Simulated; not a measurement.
# Ga2O3 (R-3c): Ga_i (4-fold void), q = +2

How does the lattice of Ga2O3 (R-3c) respond to Ga_i (4-fold void) at charge +2, and which states lie at the filling edge? The model is a cell of 80 host atoms with 1 Ga put in.

Method: plane-wave PAW DFT, PBEsol; relaxation and single points of a defect supercell at fixed charge in a uniform background.

### 1. The starting structure

The cell holds 81 atoms: 33 Ga and 48 O. Its edges and angles: a = 10.665 Å, b = 10.665 Å, c = 10.665 Å, α = 55.9°, β = 55.9°, γ = 55.9°. It derives from Ga2O3 (space group R-3c). Nearest the centre at fractional (0.043, 0.489, 0.447): Ga81 at 0.00 Å, Ga41 at 1.82 Å, O26 at 1.82 Å, O69 at 1.82 Å, O8 at 1.82 Å, Ga33 at 2.18 Å, O75 at 2.42 Å, O17 at 2.42 Å. The cell carries charge +2.

Coordinates:

```xyz
81
Lattice="5.0010 2.8873 8.9658 -5.0010 2.8873 8.9658 0.0000 -5.7747 8.9658" Properties=species:S:1:pos:R:3 pbc="T T T"
Ga    0.0000    0.0000   11.5084
Ga    0.0000    0.0000    8.6647
Ga    0.0000    0.0000    1.9403
Ga    0.0000    0.0000    4.7840
O     0.7571    1.5760    5.6036
O     0.9863   -1.4437    5.6036
O    -1.7434   -0.1323    5.6036
O    -0.7571   -1.5760    7.8451
O     1.7434    0.1323    7.8451
O    -0.9863    1.4437    7.8451
Ga    0.0000   -2.8873   15.9913
Ga    0.0000   -2.8873   13.1476
Ga    0.0000   -2.8873    6.4232
Ga    0.0000   -2.8873    9.2670
O     0.7571   -1.3114   10.0866
O     0.9863   -4.3310   10.0866
O    -1.7434   -3.0197   10.0866
O    -0.7571   -4.4633   12.3280
O     1.7434   -2.7550   12.3280
O    -0.9863   -1.4437   12.3280
Ga   -2.5005    1.4437   15.9913
Ga   -2.5005    1.4437   13.1476
Ga   -2.5005    1.4437    6.4232
Ga   -2.5005    1.4437    9.2670
O    -1.7434    3.0197   10.0866
O    -1.5142    0.0000   10.0866
O    -4.2439    1.3114   10.0866
O    -3.2576   -0.1323   12.3280
O    -0.7571    1.5760   12.3280
O    -3.4868    2.8873   12.3280
Ga   -2.5005   -1.4437   20.4742
Ga   -2.5005   -1.4437   17.6305
Ga   -2.5005   -1.4437   10.9061
Ga   -2.5005   -1.4437   13.7499
O    -1.7434    0.1323   14.5695
O    -1.5142   -2.8873   14.5695
O    -4.2439   -1.5760   14.5695
O    -3.2576   -3.0197   16.8109
O    -0.7571   -1.3114   16.8109
O    -3.4868    0.0000   16.8109
Ga    2.5005    1.4437   15.9913
Ga    2.5005    1.4437   13.1476
Ga    2.5005    1.4437    6.4232
Ga    2.5005    1.4437    9.2670
O     3.2576    3.0197   10.0866
O     3.4868    0.0000   10.0866
O     0.7571    1.3114   10.0866
O     1.7434   -0.1323   12.3280
O     4.2439    1.5760   12.3280
O     1.5142    2.8873   12.3280
Ga    2.5005   -1.4437   20.4742
Ga    2.5005   -1.4437   17.6305
Ga    2.5005   -1.4437   10.9061
Ga    2.5005   -1.4437   13.7499
O     3.2576    0.1323   14.5695
O     3.4868   -2.8873   14.5695
O     0.7571   -1.5760   14.5695
O     1.7434   -3.0197   16.8109
O     4.2439   -1.3114   16.8109
O     1.5142    0.0000   16.8109
Ga    0.0000    2.8873   20.4742
Ga    0.0000    2.8873   17.6305
Ga    0.0000    2.8873   10.9061
Ga    0.0000    2.8873   13.7499
O     0.7571    4.4633   14.5695
O     0.9863    1.4437   14.5695
O    -1.7434    2.7550   14.5695
O    -0.7571    1.3114   16.8109
O     1.7434    3.0197   16.8109
O    -0.9863    4.3310   16.8109
Ga    0.0000    0.0000   24.9572
Ga    0.0000    0.0000   22.1134
Ga    0.0000    0.0000   15.3891
Ga    0.0000    0.0000   18.2328
O     0.7571    1.5760   19.0524
O     0.9863   -1.4437   19.0524
O    -1.7434   -0.1323   19.0524
O    -0.7571   -1.5760   21.2938
O     1.7434    0.1323   21.2938
O    -0.9863    1.4437   21.2938
Ga   -2.2294   -1.0461    8.7786
```

Screening for the image-charge correction: ε∞ = (4.48, 4.48, 4.34), ε0 = (13.08, 13.08, 18.82), computed on the host (DFPT, PBEsol).

The cell's shortest repeat is 10.0 Å.

Spin is on, and the cell's moment is fixed at 1 μB.

### 2. Geometry, PBEsol

Each atom starts 0.05 Å or so off its site in a random direction. Forces are taken at one point at (¼, ¼, ¼). The cell holds 2 electrons fewer than the neutral one, with a uniform background that keeps it neutral on the whole. The electron count is odd, so at least one spin is unpaired; this run locks the moment at 1 μB.

Contents of qp2_M1.relax/input.yaml:

```yaml
crystal:
  lattice:
    - [2.50051634, 1.4436738, 4.48291352]
    - [-2.50051634, 1.4436738, 4.48291352]
    - [0.0, -2.88734754, 4.48291354]
  atoms:
    - { symbol: Ga, position: [0.85572467, 0.85572467, 0.85572467] }
    - { symbol: Ga, position: [0.64427533, 0.64427533, 0.64427533] }
    - { symbol: Ga, position: [0.14427533, 0.14427533, 0.14427533] }
    - { symbol: Ga, position: [0.35572467, 0.35572467, 0.35572467] }
    - { symbol: O, position: [0.75, 0.4472156, 0.0527844] }
    - { symbol: O, position: [0.4472156, 0.0527844, 0.75] }
    - { symbol: O, position: [0.0527844, 0.75, 0.4472156] }
    - { symbol: O, position: [0.25, 0.5527844, 0.9472156] }
    - { symbol: O, position: [0.9472156, 0.25, 0.5527844] }
    - { symbol: O, position: [0.5527844, 0.9472156, 0.25] }
  supercell: [2, 2, 2]
  defects:
    - { interstitial: { symbol: Ga, position: [0.043095, 0.488884, 0.447135] } }
total_charge: 2
basis:
  ecutwfc: 420
  xc_grid: 2
hamiltonian:
  xc: pbesol
  pseudopotentials: { kind: paw, paw: { folder: soft_1 }, xc_functional: pbe }
kpoints:
  mp_grid: { grid: [1, 1, 1], shift: [0.25, 0.25, 0.25] }
magnetization:
  spin_polarized: true
  initial_magnetization: 1
  spin_locking: { lock_magnetization: hard }
scf:
  occupations: { method: fixed }
  max_iter: 60
output:
  forces: true
  charged_corrections:
    epsilon: [4.48, 4.48, 4.34]
    static_epsilon: [13.08, 13.08, 18.82]
relax:
  f_tol: 0.02
  max_steps: 80
  random_displacement: { amplitude: 0.05, seed: 8175 }
checkpoint:
  write: "../qp2_M1.relax.run"
  compress: false
  write_wavefunctions: true
  write_every: 100000
```

Started as:

```bash
$ dft run input.yaml --threads 4 --pin off --max-ram 15073MiB --backend cpu --events-out ev --progress --plain --runs-dir out
```

Numbers of over 12 decimals in the logs are rounded to 6 here.

The log of the run:

```text
[... repeated set-up lines and file paths are left out, and long positions are rounded to six places ...]
Engine: dft, aarch64-unknown-linux-gnu
Pseudopotentials: kind: paw
Pseudopotential: Ga, paw, valence charge 13, recommended cutoff 420 eV (normal), soft_1/Ga.paw
Pseudopotential: O, paw, valence charge 6, recommended cutoff 420 eV (normal), soft_1/O.paw
Functional definition: PBEsol
  exchange = pbesol_x
  correlation = pbesol_c
Crystal: 81 atoms, lattice volume = 776.784 Å³
Basis set: ecut = 420 eV, 15215 PW (Γ), exchange–correlation on 144×144×144 points (8 copies of the dense FFT grid, shifted against one another)
Bands: 439, of which v1, the nominal top of the filled ones, is band 358 counted from 1 (357 counted from 0)
Symmetry: 1 space group operations
k-points: 1
Non-local potential: Ga, projectors of the file, l = 0: 2, l = 1: 2, l = 2: 3, l = 3: 1
Non-local potential: O, projectors of the file, l = 0: 2, l = 1: 2, l = 2: 1
PAW form: soft (Blöchl's): semilocal exchange-correlation on the pseudo side does not see the compensation charge
PAW frozen core: Ga, regenerated for the run's functional, and the local potential with it (the file was generated under x = pbe(κ = 0.804, μ = 0.219515), c = pbe(β = 0.066725))
PAW frozen core: O, regenerated for the run's functional, and the local potential with it (the file was generated under x = pbe(κ = 0.804, μ = 0.219515), c = pbe(β = 0.066725))
PAW one-centre angular grid: Ga, 590 points (default); XC on 64 Gauss nodes
PAW one-centre angular grid: O, 110 points (default); XC on 64 Gauss nodes
Initial density: superposition of atomic densities (chi_scale 0.1, normalization cell, long waves kept (reshape's long-wave potential 0.41 eV rms))
Starting moments: Σ|m| = 1 μB on 81 of 81 sites
Initial wavefunctions: pseudopotential atomic-orbital guess
Functional: x = pbesol(κ = 0.804, μ = 0.123457), c = pbesol(β = 0.046)
SCF iter   1: F=—  HF=-150509.356477 eV  |F-HF|=—  |Δ(HF+E_count)|=         —  Δρ=6.60e-2 (↑6.39e-2 ↓6.60e-2)  dr2=5.78e1  dr2_m=1.39e-1  M=1.000 μB ∫|m|=1.057 μB  β_m=0.30  ethr=3.10e-3  ⟨swp⟩=5.0  Hψ=2544  notcnv=0  defer=156
preconditioner: auto → Resta (q_TF=auto, 2.691 Å⁻¹)  ε∞=4.5  [insulator: Δε(μ)=1.317 eV  Ē_g=19.171 eV  n_scr=276 (ndim 8)  ℏωp=35.6 eV  f_vac=0.000  ε∞_Penn≈4.5]
spin=Collinear: Resta preconditioning applied to the charge; magnetization (m = ρ↑ − ρ↓) channel mixes plain (no charge-response kernel on spin).
SCF iter   2: F=—  HF=-150497.884218 eV  |F-HF|=—  |Δ(HF+E_count)|=    1.15e1  Δρ=4.41e-2 (↑4.26e-2 ↓4.41e-2)  dr2=2.65e1  dr2_m=6.77e-2  M=1.000 μB ∫|m|=1.061 μB  β_m=0.60  ethr=3.10e-3  ⟨swp⟩=2.0  Hψ=1670  notcnv=0  defer=158
SCF iter   3: F=—  HF=-150487.418470 eV  |F-HF|=—  |Δ(HF+E_count)|=    1.05e1  Δρ=8.06e-3 (↑7.73e-3 ↓8.06e-3)  dr2=1.35e0  dr2_m=7.39e-4  M=1.000 μB ∫|m|=1.098 μB  β_m=0.57  ethr=3.10e-3  ⟨swp⟩=2.5  Hψ=1023  notcnv=0  defer=159
SCF iter   4: F=—  HF=-150487.014650 eV  |F-HF|=—  |Δ(HF+E_count)|=   4.04e-1  Δρ=2.51e-3 (↑2.51e-3 ↓2.49e-3)  dr2=1.63e-1  dr2_m=3.78e-4  M=1.000 μB ∫|m|=1.106 μB  β_m=0.77  ethr=1.89e-4  ⟨swp⟩=3.0  Hψ=1544  notcnv=0  defer=159
SCF iter   5: F=—  HF=-150487.156383 eV  |F-HF|=—  |Δ(HF+E_count)|=   1.42e-1  Δρ=1.56e-3 (↑1.56e-3 ↓1.55e-3)  dr2=5.23e-2  dr2_m=1.11e-5  M=1.000 μB ∫|m|=1.107 μB  β_m=0.78  ethr=2.28e-5  ⟨swp⟩=3.0  Hψ=1445  notcnv=0  defer=159
SCF iter   6: F=—  HF=-150487.159047 eV  |F-HF|=—  |Δ(HF+E_count)|=   2.66e-3  Δρ=2.93e-4 (↑2.87e-4 ↓2.93e-4)  dr2=2.41e-3  dr2_m=5.55e-6  M=1.000 μB ∫|m|=1.108 μB  β_m=0.86  ethr=7.32e-6  ⟨swp⟩=2.5  Hψ=1538  notcnv=0  defer=159
SCF iter   7: F=—  HF=-150487.159910 eV  |F-HF|=—  |Δ(HF+E_count)|=   8.62e-4  Δρ=1.84e-4 (↑1.84e-4 ↓1.80e-4)  dr2=8.37e-4  dr2_m=1.38e-6  M=1.000 μB ∫|m|=1.109 μB  β_m=0.77  ethr=3.37e-7  ⟨swp⟩=2.0  Hψ=1520  notcnv=0  defer=159
SCF iter   8: F=—  HF=-150487.159865 eV  |F-HF|=—  |Δ(HF+E_count)|=   4.44e-5  Δρ=5.48e-5 (↑5.48e-5 ↓5.32e-5)  dr2=8.71e-5  dr2_m=4.55e-7  M=1.000 μB ∫|m|=1.109 μB  β_m=0.81  ethr=1.17e-7  ⟨swp⟩=2.0  Hψ=1443  notcnv=0  defer=159
SCF iter   9: F=—  HF=-150487.159893 eV  |F-HF|=—  |Δ(HF+E_count)|=   2.82e-5  Δρ=2.14e-5 (↑2.14e-5 ↓2.08e-5)  dr2=1.16e-5  dr2_m=5.36e-9  M=1.000 μB ∫|m|=1.109 μB  β_m=0.77  ethr=1.22e-8  ⟨swp⟩=2.0  Hψ=1439  notcnv=0  defer=159
SCF iter  10: F=-150487.159893 eV  HF=-150487.159896 eV  |F-HF|=2.39e-6  |Δ(HF+E_count)|=   2.43e-6  Δρ=1.28e-5 (↑1.28e-5 ↓1.25e-5)  dr2=3.95e-6  dr2_m=3.39e-9  M=1.000 μB ∫|m|=1.109 μB  ethr=1.40e-9  ⟨swp⟩=4.0  Hψ=2701  notcnv=0
SCF 1 converged in 10 iterations: F = -150487.159893 eV  dr2 = 3.95e-6
  greatest PAW one-centre occupation: 0.998 electrons in one spin orbital (limit 2), on the Ga atom at site 40 (counted from 0), in its partial waves of l = 2
relax step   1: F+E_penalty+E_count = -150487.15989345 eV  Δ(F+E_penalty+E_count) = +0.000e0 eV  max|allowed force component| = 2.054e1 eV/Å  Δτ_max = 0.0000 Å  (10 SCF iters, dr2 threshold 1.00e-5 eV, accepted)
[... the SCF cycles and remarks between the steps are left out from here to the last step ...]
relax step   2: F+E_penalty+E_count = -150493.38723969 eV  Δ(F+E_penalty+E_count) = -6.227e0 eV  max|allowed force component| = 8.327e0 eV/Å  Δτ_max = 0.1951 Å  (7 SCF iters, dr2 threshold 1.00e-4 eV, accepted)
relax step   3: F+E_penalty+E_count = -150496.23959227 eV  Δ(F+E_penalty+E_count) = -2.852e0 eV  max|allowed force component| = 1.752e0 eV/Å  Δτ_max = 0.1929 Å  (6 SCF iters, dr2 threshold 1.00e-4 eV, accepted)
relax step   4: F+E_penalty+E_count = -150497.26536969 eV  Δ(F+E_penalty+E_count) = -1.026e0 eV  max|allowed force component| = 1.008e0 eV/Å  Δτ_max = 0.2000 Å  (7 SCF iters, dr2 threshold 1.00e-4 eV, accepted)
relax step   5: F+E_penalty+E_count = -150497.54722536 eV  Δ(F+E_penalty+E_count) = -2.819e-1 eV  max|allowed force component| = 2.965e-2 eV/Å  Δτ_max = 0.1634 Å  (6 SCF iters, dr2 threshold 6.35e-5 eV, accepted)
relax step   6: F+E_penalty+E_count = -150497.54723515 eV  Δ(F+E_penalty+E_count) = -9.791e-6 eV  max|allowed force component| = 2.936e-2 eV/Å  Δτ_max = 0.0000 Å  (5 SCF iters, accepted)
SCF iter   1: F=—  HF=-150497.550301 eV  |F-HF|=—  |Δ(HF+E_count)|=         —  Δρ=5.78e-4 (↑5.46e-4 ↓5.78e-4)  dr2=3.17e-3  dr2_m=2.38e-6  M=1.000 μB ∫|m|=1.141 μB  β_m=0.30  ethr=5.67e-6  ⟨swp⟩=4.0  Hψ=1975  notcnv=0  defer=159
SCF iter   2: F=—  HF=-150497.549648 eV  |F-HF|=—  |Δ(HF+E_count)|=   6.53e-4  Δρ=4.01e-4 (↑3.78e-4 ↓4.01e-4)  dr2=1.52e-3  dr2_m=1.18e-6  M=1.000 μB ∫|m|=1.141 μB  β_m=0.62  ethr=4.43e-7  ⟨swp⟩=1.0  Hψ=956  notcnv=0  defer=159
SCF iter   3: F=—  HF=-150497.549221 eV  |F-HF|=—  |Δ(HF+E_count)|=   4.27e-4  Δρ=2.75e-5 (↑2.72e-5 ↓2.75e-5)  dr2=1.75e-5  dr2_m=5.70e-9  M=1.000 μB ∫|m|=1.141 μB  β_m=0.72  ethr=2.12e-7  ⟨swp⟩=2.5  Hψ=1266  notcnv=0  defer=159
SCF iter   4: F=—  HF=-150497.548392 eV  |F-HF|=—  |Δ(HF+E_count)|=   8.29e-4  Δρ=1.68e-5 (↑1.68e-5 ↓1.67e-5)  dr2=7.50e-6  dr2_m=1.56e-9  M=1.000 μB ∫|m|=1.141 μB  β_m=0.79  ethr=2.44e-9  ⟨swp⟩=2.0  Hψ=1443  notcnv=0  defer=150
SCF iter   5: F=—  HF=-150497.548393 eV  |F-HF|=—  |Δ(HF+E_count)|=   8.95e-7  Δρ=4.18e-6 (↑4.09e-6 ↓4.18e-6)  dr2=4.60e-7  dr2_m=1.39e-10  M=1.000 μB ∫|m|=1.141 μB  β_m=0.80  ethr=1.05e-9  ⟨swp⟩=2.0  Hψ=1435  notcnv=0  defer=150
SCF iter   6: F=—  HF=-150497.548393 eV  |F-HF|=—  |Δ(HF+E_count)|=   1.75e-8  Δρ=2.52e-6 (↑2.51e-6 ↓2.52e-6)  dr2=1.42e-7  dr2_m=3.04e-11  M=1.000 μB ∫|m|=1.141 μB  β_m=0.74  ethr=1.40e-11  ⟨swp⟩=4.0  Hψ=2806  notcnv=0
SCF iter   7: F=-150497.548393 eV  HF=-150497.548393 eV  |F-HF|=2.91e-10  |Δ(HF+E_count)|=   1.95e-8  Δρ=5.72e-7 (↑5.64e-7 ↓5.72e-7)  dr2=1.10e-8  dr2_m=2.93e-12  M=1.000 μB ∫|m|=1.141 μB  ethr=1.40e-11  ⟨swp⟩=4.0  Hψ=2304  notcnv=0
SCF 7 converged in 7 iterations: F = -150497.548393 eV  dr2 = 1.10e-8
relax step   7: F+E_penalty+E_count = -150497.54839311 eV  Δ(F+E_penalty+E_count) = -1.158e-3 eV  max|allowed force component| = 4.307e-3 eV/Å  Δτ_max = 0.0067 Å  (7 SCF iters, accepted)
NSCF: frozen V_eff on 1 k-points
the band table was solved once a step of the walk had ended and its energy, with any forces and stress, was formed, with the checks that follow a solve (3263 applications of the Hamiltonian). They found nothing against the state; [...]
SCF converged after 7 iterations
Stability checked in part: among states of this total moment the steps that led to this state did not find it unstable. No probe was made; neither looks for a lower state of another moment (fixed_total_moment; see scf.lower_state_search)
Magnetization: 1.0000 μB (358.0000 up, 357.0000 down)
Absolute magnetization: 1.0240 μB (∫|ρ↑−ρ↓|, with the PAW one-centre terms)
Spin contamination: 0.0001 ħ² per cell (⟨S²⟩ above its minimum at these occupations)
Per-site moments (μB) at R_I (Å): [(0.00540475, 0.788517), (0.00528117, 0.777201), (0.00462408, 0.787607), [... 78 left out ...]
Free energy (F): -150497.548393 eV
Harris-Foulkes:  -150497.548393 eV  (|F-HF|=2.91e-10)
Internal energy: -150497.548393 eV  (E = F + TS)
E sigma→0 (E₀):  -150497.548393 eV
Fermi energy:    12.254222 (↑ 12.254222, ↓ 9.108533) eV
--- Per-component energies (eV) ---
  E_band       = 106.459257
  E_kinetic    = 11811.597640
  E_local      = -51932.462621  (includes V_loc(G=0)·N_el)
  E_nonlocal   = -309.447516
  E_hartree    = 31383.887936
  E_xc         = -5422.308177
  E_vxc        = -6160.112702  (∫ρ·V_xc dr)
  E_paw        = -72276.112963  (= ΣΔE_a)
  E_vpaw       = -16070.921478  (= ΣTr[D̂ρ^β])
  E_aug_tail   = 0.030881  (compensation charges beyond the density's cutoff)
  E_ewald      = -63782.905704
  E_core_change = 30.172131  (= ΣΔE_core)
  E_smearing   = -0.000000  (= −TS)
  E_closure    = -0.000000  (closes the sum)
  E_deformation_potential = 37.851404  (in the stress; not in F)
  Σ components = -150497.548393   (vs F -150497.548393, Δ=0.00e0)
--- Forces (eV/Å), atoms counted from 1 ---
  atom   1  Ga     0.00220057     0.00194468     0.00209044
  atom   2  Ga     0.00062313     0.00069721    -0.00025168
  [... 5 atoms left out ...]
  atom   8  O     -0.00037599     0.00054718    -0.00200038
  [... 8 atoms left out ...]
  atom  17  O     -0.00173769     0.00072537     0.00265306
  [... 8 atoms left out ...]
  atom  26  O      0.00004904    -0.00098786     0.00271840
  [... 6 atoms left out ...]
  atom  33  Ga     0.00034419     0.00005577     0.00124677
  [... 7 atoms left out ...]
  atom  41  Ga    -0.00102711     0.00030238    -0.00113802
  [... 18 atoms left out ...]
  atom  60  O      0.00113736     0.00064867    -0.00230813
  [... 8 atoms left out ...]
  atom  69  O      0.00216600    -0.00075032    -0.00233836
  [... 5 atoms left out ...]
  atom  75  O     -0.00000507    -0.00003686     0.00186998
  [... 5 atoms left out ...]
  atom  81  Ga    -0.00083171    -0.00112186    -0.00074181
  max |Σ_I F_I| component: 4.97e-5 eV/Å
--- Charged-cell corrections in eV (Makov–Payne, q = +2.000 e, ε = [13.080, 13.080, 18.820]) ---
  F (periodic)     = -150497.548393  (uncorrected; the corrections below are reported, never added to it)
  E_corr1          = +0.612198  (monopole, q²α_M/2ε̄L, of the cell on which ε is isotropic)
  F Makov-Payne    = -150496.936195  (F + E_corr1; no measured alignment; for a localised charge, not one spread in a band: unchecked)
  no potential alignment in this run, which stands beside a crystal: run the host's input off dft write-host-input, and read the two finished runs by dft place-levels (neither reads a slab, a wire or a sheet, whose cell leaves a vacuum)
--- Band table (eV) ---
  k-point 0 ↑: bands = ["-9.7727", "-9.3002", "-9.0636", "-8.8723", [... 431 left out ...] "20.9478", "21.0126", "21.0127", "21.1505"]
  k-point 0 ↓: bands = ["-9.7560", "-9.2840", "-9.0482", "-8.8576", [... 431 left out ...] "20.9797", "21.0423", "21.0424", "21.1803"]
--- Relaxed structure (7 steps of the walk, 7 accepted, 0 SCFs on fresh bases) ---
  F+E_penalty+E_count = -150497.54839311 eV   max|allowed force component| = 4.307e-3 eV/Å
  atoms:
    - { symbol: Ga, position: [0.429372, 0.426753, 0.427287] }
    - { symbol: Ga, position: [0.329775, 0.316156, 0.316156] }
    [... 5 atoms left out ...]
    - { symbol: O, position: [0.117080, 0.294281, 0.462281] }
    [... 8 atoms left out ...]
    - { symbol: O, position: [0.037458, 0.383080, 0.705340] }
    [... 8 atoms left out ...]
    - { symbol: O, position: [0.205892, 0.537346, 0.382630] }
    [... 6 atoms left out ...]
    - { symbol: Ga, position: [0.090273, 0.590185, 0.589749] }
    [... 7 atoms left out ...]
    - { symbol: Ga, position: [0.909997, 0.409887, 0.409442] }
    [... 18 atoms left out ...]
    - { symbol: O, position: [0.794382, 0.462731, 0.616545] }
    [... 8 atoms left out ...]
    - { symbol: O, position: [0.962813, 0.616998, 0.293840] }
    [... 5 atoms left out ...]
    - { symbol: O, position: [0.883206, 0.705778, 0.536911] }
    [... 5 atoms left out ...]
    - { symbol: Ga, position: [0.000154, 0.500035, 0.499578] }
```

Run time: 5 min. Hardware: 4 threads of Arm Neoverse V1, shared host; peak memory 4 GiB.

The steps of the relaxation:

```tsv
step	energy less that of the first step (eV)	largest force component (eV/Å)
1	0.0000	20.5417
2	-6.2273	8.3269
3	-9.0797	1.7525
4	-10.1055	1.0078
5	-10.3873	0.0296
6	-10.3873	0.0294
7	-10.3885	0.0043
```

The atoms that moved most (Å, from the sites as typed, ahead of the random displacement, the mean shift of all atoms taken out):

```tsv
atom	dx	dy	dz	length
Ga81	-0.268	-0.393	0.185	0.510
Ga41	0.003	0.005	-0.487	0.487
Ga33	0.003	0.005	0.482	0.482
Ga42	0.003	0.005	-0.264	0.264
Ga34	0.003	0.005	0.259	0.259
O60	0.147	0.071	-0.012	0.164
O17	0.018	0.163	0.008	0.164
O8	-0.126	0.096	-0.012	0.159
```

The largest force component ends at 0.0043 eV/Å, within the tolerance of 0.02 eV/Å. The energy fell by 10.39 eV, counted from the randomly displaced start.

Neighbours of Ga81 at the end:

```tsv
atom	distance (Å)
O26	1.971
O8	1.971
O69	1.971
O75	1.971
O17	1.971
O60	1.971
Ga33	2.425
Ga41	2.425
```

(Continued in part 2 of 2.)

[Logs are printed without paths, hosts, clocks, repeated set-up lines and the standing remarks that a program may print on its own settings, such as how far it seeks lower states.]

[Hosts, paths, dates, database ids (printed as entryN), source tags and the programs' standing remarks are cut or masked in the printed files.]

[A defect's name tells the site on which it was built; relaxed atoms can leave that site.]

[For some hosts the program warned that the k-mesh of the response run may be too coarse for force constants and the static dielectric constant; such warnings are not shown here.]
